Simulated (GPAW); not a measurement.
**Al K-edge XANES of AlHO2 (delta-AlOOH, Pmn2_1)**

How does the Al K edge of AlHO2 (delta-AlOOH, Pmn2_1) move when the bonds are compressed or stretched?

Program: GPAW 26.7.0. Level of theory: X-ray absorption from dipole matrix elements to empty bands, plane-wave PAW LDA. Results are calculated unless marked as measured.

## (1) Starting point

The structure is orthorhombic, space group Pmn2_1 (No. 31). The conventional cell has a = 2.832 Å, b = 4.224 Å, c = 4.712 Å, α = 90.00°, β = 90.00°, γ = 90.00°. Nearest to Al lie 6 O at 1.86 to 2.03 Å. Nearest to O lie 1 H at 1.05 Å and 3 Al at 1.96 to 2.03 Å. O has 1 H at 1.50 Å and 3 Al at 1.86 to 1.88 Å nearest. Nearest to H lie 1 O at 1.05 Å. Farther neighbours and most contacts between anions are not listed.

Coordinates:

```xyz
8
Lattice="2.8320 0.0000 0.0000 0.0000 4.2242 0.0000 0.0000 0.0000 4.7125" Properties=species:S:1:pos:R:3 pbc="T T T"
Al    1.4160    1.1612    2.3562
Al    0.0000    3.0629    0.0000
O     1.4160    4.2208    4.0197
O     0.0000    0.0034    1.6635
O     1.4160    2.1066    0.7351
O     0.0000    2.1176    3.0914
H     1.4160    0.8440    4.6342
H     0.0000    3.3802    2.2780
```

## (2) The field without a hole

The ground state comes first: it tells whether the system has a gap, which decides how the excited electron is treated.

Input file scf.py:

```python
import numpy as np
from ase import Atoms
from ase.parallel import parprint, paropen
from gpaw import GPAW, PW, FermiDirac, Mixer, MixerDif, setup_paths
from gpaw.test import gen
setup_paths.insert(0, '.')
gen('Al', name='nch1s', xcname='LDA', corehole=(1, 0, 0), write_xml=True)
from gpaw.mpi import world
world.barrier()

atoms = Atoms('Al2O4H2',
    cell=[[2.83203, 0, 0],
     [0, 4.22417, 0],
     [0, 0, 4.71247]],
    scaled_positions=[[0.5, 0.2749, 0.5],
     [0, 0.7251, 0],
     [0.5, 0.9992, 0.853],
     [0, 0.0008, 0.353],
     [0.5, 0.4987, 0.156],
     [0, 0.5013, 0.656],
     [0.5, 0.1998, 0.9834],
     [0, 0.8002, 0.4834]],
    pbc=True)
atoms.calc = calc = GPAW(legacy_gpaw=True, mode=PW(500), xc='LDA', setups={0: 'nch1s'},
    kpts={'size': (9, 6, 5), 'gamma': True}, occupations=FermiDirac(0.05),
    charge=0, mixer=Mixer(0.1, 5, 50), maxiter=150,
    convergence={'density': 0.0001}, txt='scf.txt')
energy = atoms.get_potential_energy() + calc.get_reference_energy()
ef = calc.get_fermi_level()
out = dict(energy=energy, fermi=ef, forces=atoms.get_forces().tolist())
parprint(f'all-electron energy {energy:.4f} eV, Fermi level {ef:.4f} eV')
ev = np.array([[calc.get_eigenvalues(k, s) for k in range(len(calc.get_ibz_k_points()))] for s in range(calc.get_number_of_spins())])
out['homo'], out['lumo'], out['counts'] = ev[ev < ef].max(), ev[ev > ef].min(), sorted(set((ev < ef).sum((0, 2)).tolist()))
out['filled'] = (ev[:, 0] < ef).sum(1).tolist()
import json
with paropen('out.json', 'w') as f:
    json.dump(out, f)
```

The run is started by

```sh
$ OMP_NUM_THREADS=1 mpirun -n 2 gpaw python scf.py
```

Numbers of over 12 decimals in the logs are rounded to 6 here.

What it wrote:

```text
Input parameters:
  convergence: {density: 0.0001}
  kpts: {gamma: True,
         size: (9, 6, 5)}
  maxiter: 150
  mixer: {backend: pulay,
          beta: 0.1,
          method: separate,
          nmaxold: 5,
          weight: 50}
  mode: {ecut: 500.0,
         name: pw}
  occupations: {fixmagmom: False,
                name: fermi-dirac,
                width: 0.05}
  setups: {0: nch1s}

Initialize ...

[... PAW data sets ...]

Reference energy: -21292.732811  # eV

Spin-paired calculation

[... convergence settings ...]
Symmetries present (total): 2
  [... symmetry matrices ...]

270 k-points: 9 x 6 x 5 Monkhorst-Pack grid + [0.000000,1/12,0.000000]
80 k-points in the irreducible part of the Brillouin zone
       k-points in crystal coordinates                weights
   0:     0.00000000    0.00000000    0.00000000          1/270
   1:     0.00000000    0.00000000    0.20000000          2/270
   2:     0.00000000    0.00000000    0.40000000          2/270
   3:     0.00000000    0.16666667   -0.40000000          2/270
   4:     0.00000000    0.16666667   -0.20000000          2/270
   5:     0.00000000    0.16666667    0.00000000          2/270
   6:     0.00000000    0.16666667    0.20000000          2/270
   7:     0.00000000    0.16666667    0.40000000          2/270
   8:     0.00000000    0.33333333   -0.40000000          2/270
   9:     0.00000000    0.33333333   -0.20000000          2/270
          ...
  79:     0.44444444    0.50000000    0.40000000          4/270

Wave functions: Plane wave expansion
  Cutoff energy: 500.000 eV
  Number of coefficients (min, max): 1411, 1446
  Pulay-stress correction: 0.000000 eV/Ang^3 (de/decut=0.000000)
  Using FFTW library
  Wavefunction extrapolation:
    Improved wavefunction reuse through dual PAW basis

Occupation numbers: Fermi-Dirac:
  width: 0.0500  # eV

Eigensolver
   Davidson(niter=2)

Densities:
  Coarse grid: 15*24*25 grid
  Fine grid: 30*48*50 grid
  Total Charge: 0.000000

Density mixing:
  Method: separate
  Backend: pulay
  Linear mixing parameter: 0.1
  old densities: 5
  Width of damping distribution: 1.1
  Damping of long wavelength oscillations: 50

[... Hamiltonian set-up ...]
Number of atoms: 8
Number of atomic orbitals: 26
Number of bands in calculation: 24
Number of valence electrons: 32
Bands to converge: occupied

... initialized

Initializing position-dependent things.

Density initialized from atomic densities
Creating initial wave functions:
  24 bands from LCAO basis set

Positions:
   0 Al     1.416015    1.161224    2.356235    ( 0.0000,  0.0000,  0.0000)
   1 Al     0.000000    3.062946    0.000000    ( 0.0000,  0.0000,  0.0000)
   2 O      1.416015    4.220791    4.019737    ( 0.0000,  0.0000,  0.0000)
   3 O      0.000000    0.003379    1.663502    ( 0.0000,  0.0000,  0.0000)
   4 O      1.416015    2.106594    0.735145    ( 0.0000,  0.0000,  0.0000)
   5 O      0.000000    2.117576    3.091380    ( 0.0000,  0.0000,  0.0000)
   6 H      1.416015    0.843989    4.634243    ( 0.0000,  0.0000,  0.0000)
   7 H      0.000000    3.380181    2.278008    ( 0.0000,  0.0000,  0.0000)

Unit cell:
           periodic     x           y           z      points  spacing
  1. axis:    yes    2.832030    0.000000    0.000000    15     0.1888
  2. axis:    yes    0.000000    4.224170    0.000000    24     0.1760
  3. axis:    yes    0.000000    0.000000    4.712470    25     0.1885

  Lengths:   2.832030   4.224170   4.712470
  Angles:   90.000000  90.000000  90.000000

Effective grid spacing dv^(1/3) = 0.1843

iter:   1   -60.902525
iter:   2   -59.010705   -1.49  -0.78
iter:   3   -56.798816   -1.14  -0.88
iter:   4   -56.847412   -1.82  -1.23
iter:   5   -56.740689   -2.15  -1.59
iter:   6   -56.737204   -3.62  -2.39
iter:   7   -56.737048c  -5.06  -2.65
iter:   8   -56.737848c  -3.96  -2.72
iter:   9   -56.736544c  -4.25  -2.78
iter:  10   -56.736553c  -5.27  -3.62
iter:  11   -56.736533c  -6.02  -3.56
iter:  12   -56.736531c  -7.07  -3.87
iter:  13   -56.736530c  -7.00  -3.97
iter:  14   -56.736529c  -8.11c -4.08c

Converged after 14 iterations.

Dipole moment: (-0.000000, -0.000000, 1.128190) |e|*Ang

Energy contributions relative to reference atoms: (reference = -21292.732811)

Kinetic:        +46.822084
Potential:      -42.018096
External:        +0.000000
XC:             -61.648957
Entropy (-ST):   -0.000000
Local:           +0.108439
SIC:             +0.000000
--------------------------
Free energy:    -56.736529
Extrapolated:   -56.736529

Showing only first 2 kpts
 Kpt  Band  Eigenvalues  Occupancy
  0    14      4.88432    2.00000
  0    15      5.11227    2.00000
  0    16     11.02606    0.00000
  0    17     14.00438    0.00000

  1    14      4.53798    2.00000
  1    15      4.76332    2.00000
  1    16     11.65523    0.00000
  1    17     14.24071    0.00000

Fermi level: 6.36292

Gap: 5.914 eV
Transition (v -> c):
  (s=0, k=0, n=15, [0.00, 0.00, 0.00]) -> (s=0, k=0, n=16, [0.00, 0.00, 0.00])
No difference between direct/indirect transitions

Forces in eV/Ang:
  0 Al    0.00000   -0.22530   -0.10886
  1 Al    0.00000    0.22520   -0.10843
  2 O     0.00000   -0.00911   -0.04826
  3 O     0.00000    0.00912   -0.03305
  4 O     0.00000   -0.21256    0.01583
  5 O     0.00000    0.21262    0.00546
  6 H     0.00000    0.13240    0.13679
  7 H     0.00000   -0.13235    0.13625
Scalar-relativistic atomic LDA calculation for Al (Aluminium, Z=13)
Core hole in 1s state (1s occupation: 2.0)
450 radial gridpoints.
|------------------------------------------------|
|------------------------------------------------|
[... the atom generator's iteration count ...]

Energy contributions:
-------------------------
Kinetic:     +241.907748
XC:           -17.475820
Potential:   -466.184455
-------------------------
Total:       -241.752526

state      eigenvalue         ekin         rmax
-----------------------------------------------
1s^2.0 :   -55.275624    79.068605        0.079
2s^2.0 :    -3.950529    10.716381        0.498
2p^6.0 :    -2.562254     9.904148        0.428
3s^2.0 :    -0.287726     1.129441        2.062
3p^1.0 :    -0.102289     0.654006        2.636
-----------------------------------------------
(units: Bohr and Hartree)

Generating PAW setup
Kinetic energy of the core from tauc = 239.438228
Cutoffs:
rc(s)=2.050
rc(p)=2.050
rc(d)=2.050
rc(vbar)=1.845
rc(comp)=2.050
rc(nct)=2.050

Kinetic energy of the core states: 238.994859
Charge: 0.0
Core electrons: 10.0
Valence electrons: 3.0
Pseudo-core charge: 0.393537
Shape function alpha=2.380
Pseudo-electron charge 3.499916
state    eigenvalue         norm
--------------------------------
3s(2) :    -0.287726     1.053448
*s    :     0.712274
3p(1) :    -0.102289     0.999482
*p    :     0.897711
*d    :     0.000000
--------------------------------

Diagonalizing with gridspacing h=0.050

state   all-electron     PAW
-------------------------------
3s:      -0.287726    -0.287811
3p:      -0.102289    -0.102345
*d:                    0.027274
*f:                    0.064816
-------------------------------
all-electron energy -21349.4693 eV, Fermi level 6.3629 eV
```

Run time: 31 s. Hardware: 2 MPI ranks of Arm Neoverse V1, shared host; peak memory 0.22 GiB; 62 s of CPU time.

The mesh shows a gap of 5.91 eV, so the hole is first treated in a charged cell, without the excited electron.

## (3) Reference energy of the supercell

The photon energy needs a difference of total energies, so the cell and mesh of the coming hole run are first run without a hole.

scf.py: that of step 2 with these lines changed.

```diff
@@ -10,17 +10,25 @@
 
-atoms = Atoms('Al2O4H2',
-    cell=[[2.83203, 0, 0],
-     [0, 4.22417, 0],
-     [0, 0, 4.71247]],
-    scaled_positions=[[0.5, 0.2749, 0.5],
-     [0, 0.7251, 0],
-     [0.5, 0.9992, 0.853],
-     [0, 0.0008, 0.353],
-     [0.5, 0.4987, 0.156],
-     [0, 0.5013, 0.656],
-     [0.5, 0.1998, 0.9834],
-     [0, 0.8002, 0.4834]],
+atoms = Atoms('Al4O8H4',
+    cell=[[-2.83203, 4.22417, 0],
+     [-2.83203, -4.22417, 0],
+     [2.83203, 0, 4.71247]],
+    scaled_positions=[[0.13745, 0.86255, 0.5],
+     [0.63745, 0.36255, 0.5],
+     [0.36255, 0.63745, 0],
+     [0.86255, 0.13745, 0],
+     [0.6761, 0.6769, 0.853],
+     [0.1761, 0.1769, 0.853],
+     [0.1769, 0.1761, 0.353],
+     [0.6769, 0.6761, 0.353],
+     [0.07735, 0.57865, 0.156],
+     [0.57735, 0.07865, 0.156],
+     [0.57865, 0.07735, 0.656],
+     [0.07865, 0.57735, 0.656],
+     [0.3416, 0.1418, 0.9834],
+     [0.8416, 0.6418, 0.9834],
+     [0.6418, 0.8416, 0.4834],
+     [0.1418, 0.3416, 0.4834]],
     pbc=True)
 atoms.calc = calc = GPAW(legacy_gpaw=True, mode=PW(500), xc='LDA', setups={0: 'nch1s'},
-    kpts={'size': (9, 6, 5), 'gamma': True}, occupations=FermiDirac(0.05),
+    kpts={'size': (4, 4, 4), 'gamma': True}, occupations=FermiDirac(0.02),
     charge=0, mixer=Mixer(0.1, 5, 50), maxiter=150,
```

What it wrote:

```text
Input parameters:
  convergence: {density: 0.0001}
  kpts: {gamma: True,
         size: (4, 4, 4)}
  maxiter: 150
  mixer: {backend: pulay,
          beta: 0.1,
          method: separate,
          nmaxold: 5,
          weight: 50}
  mode: {ecut: 500.0,
         name: pw}
  occupations: {fixmagmom: False,
                name: fermi-dirac,
                width: 0.02}
  setups: {0: nch1s}

Initialize ...

[...]
--------------------------------
3s(2) :    -0.287726     1.053448
*s    :     0.712274
3p(1) :    -0.102289     0.999482
*p    :     0.897711
*d    :     0.000000
--------------------------------

Diagonalizing with gridspacing h=0.050

state   all-electron     PAW
-------------------------------
3s:      -0.287726    -0.287811
3p:      -0.102289    -0.102345
*d:                    0.027274
*f:                    0.064816
-------------------------------
all-electron energy -42698.9331 eV, Fermi level 6.3130 eV
[key lines of the parts left out:]
Converged after 16 iterations.
Dipole moment: (14.645105, -0.000000, 2.256030) |e|*Ang
Free energy:   -113.467437
Fermi level: 6.31298
```

It took 80 s on 2 MPI ranks; peak memory 0.3 GiB.

Reference energy: -42698.933 eV with the cores included.

[end of part 1 of 3]

[Banner, clock and machine lines of the logs are left out without a mark of their own.]

[Logs are printed without paths, hosts, clocks, repeated set-up lines and the standing remarks that a program may print on its own settings, such as how far it seeks lower states.]

[Hosts, paths, dates, database ids (printed as entryN), source tags and the programs' standing remarks are cut or masked in the printed files.]

[Lists of maxima count a maximum above −3 eV only where it reaches 4 % of the highest in the window and stands out from its surroundings by 2 % of it (1.5 % where it reaches 55 %); shoulders and weaker maxima are passed over, and of the rest the first, up to two pre-edge ones and the few strongest are named.]
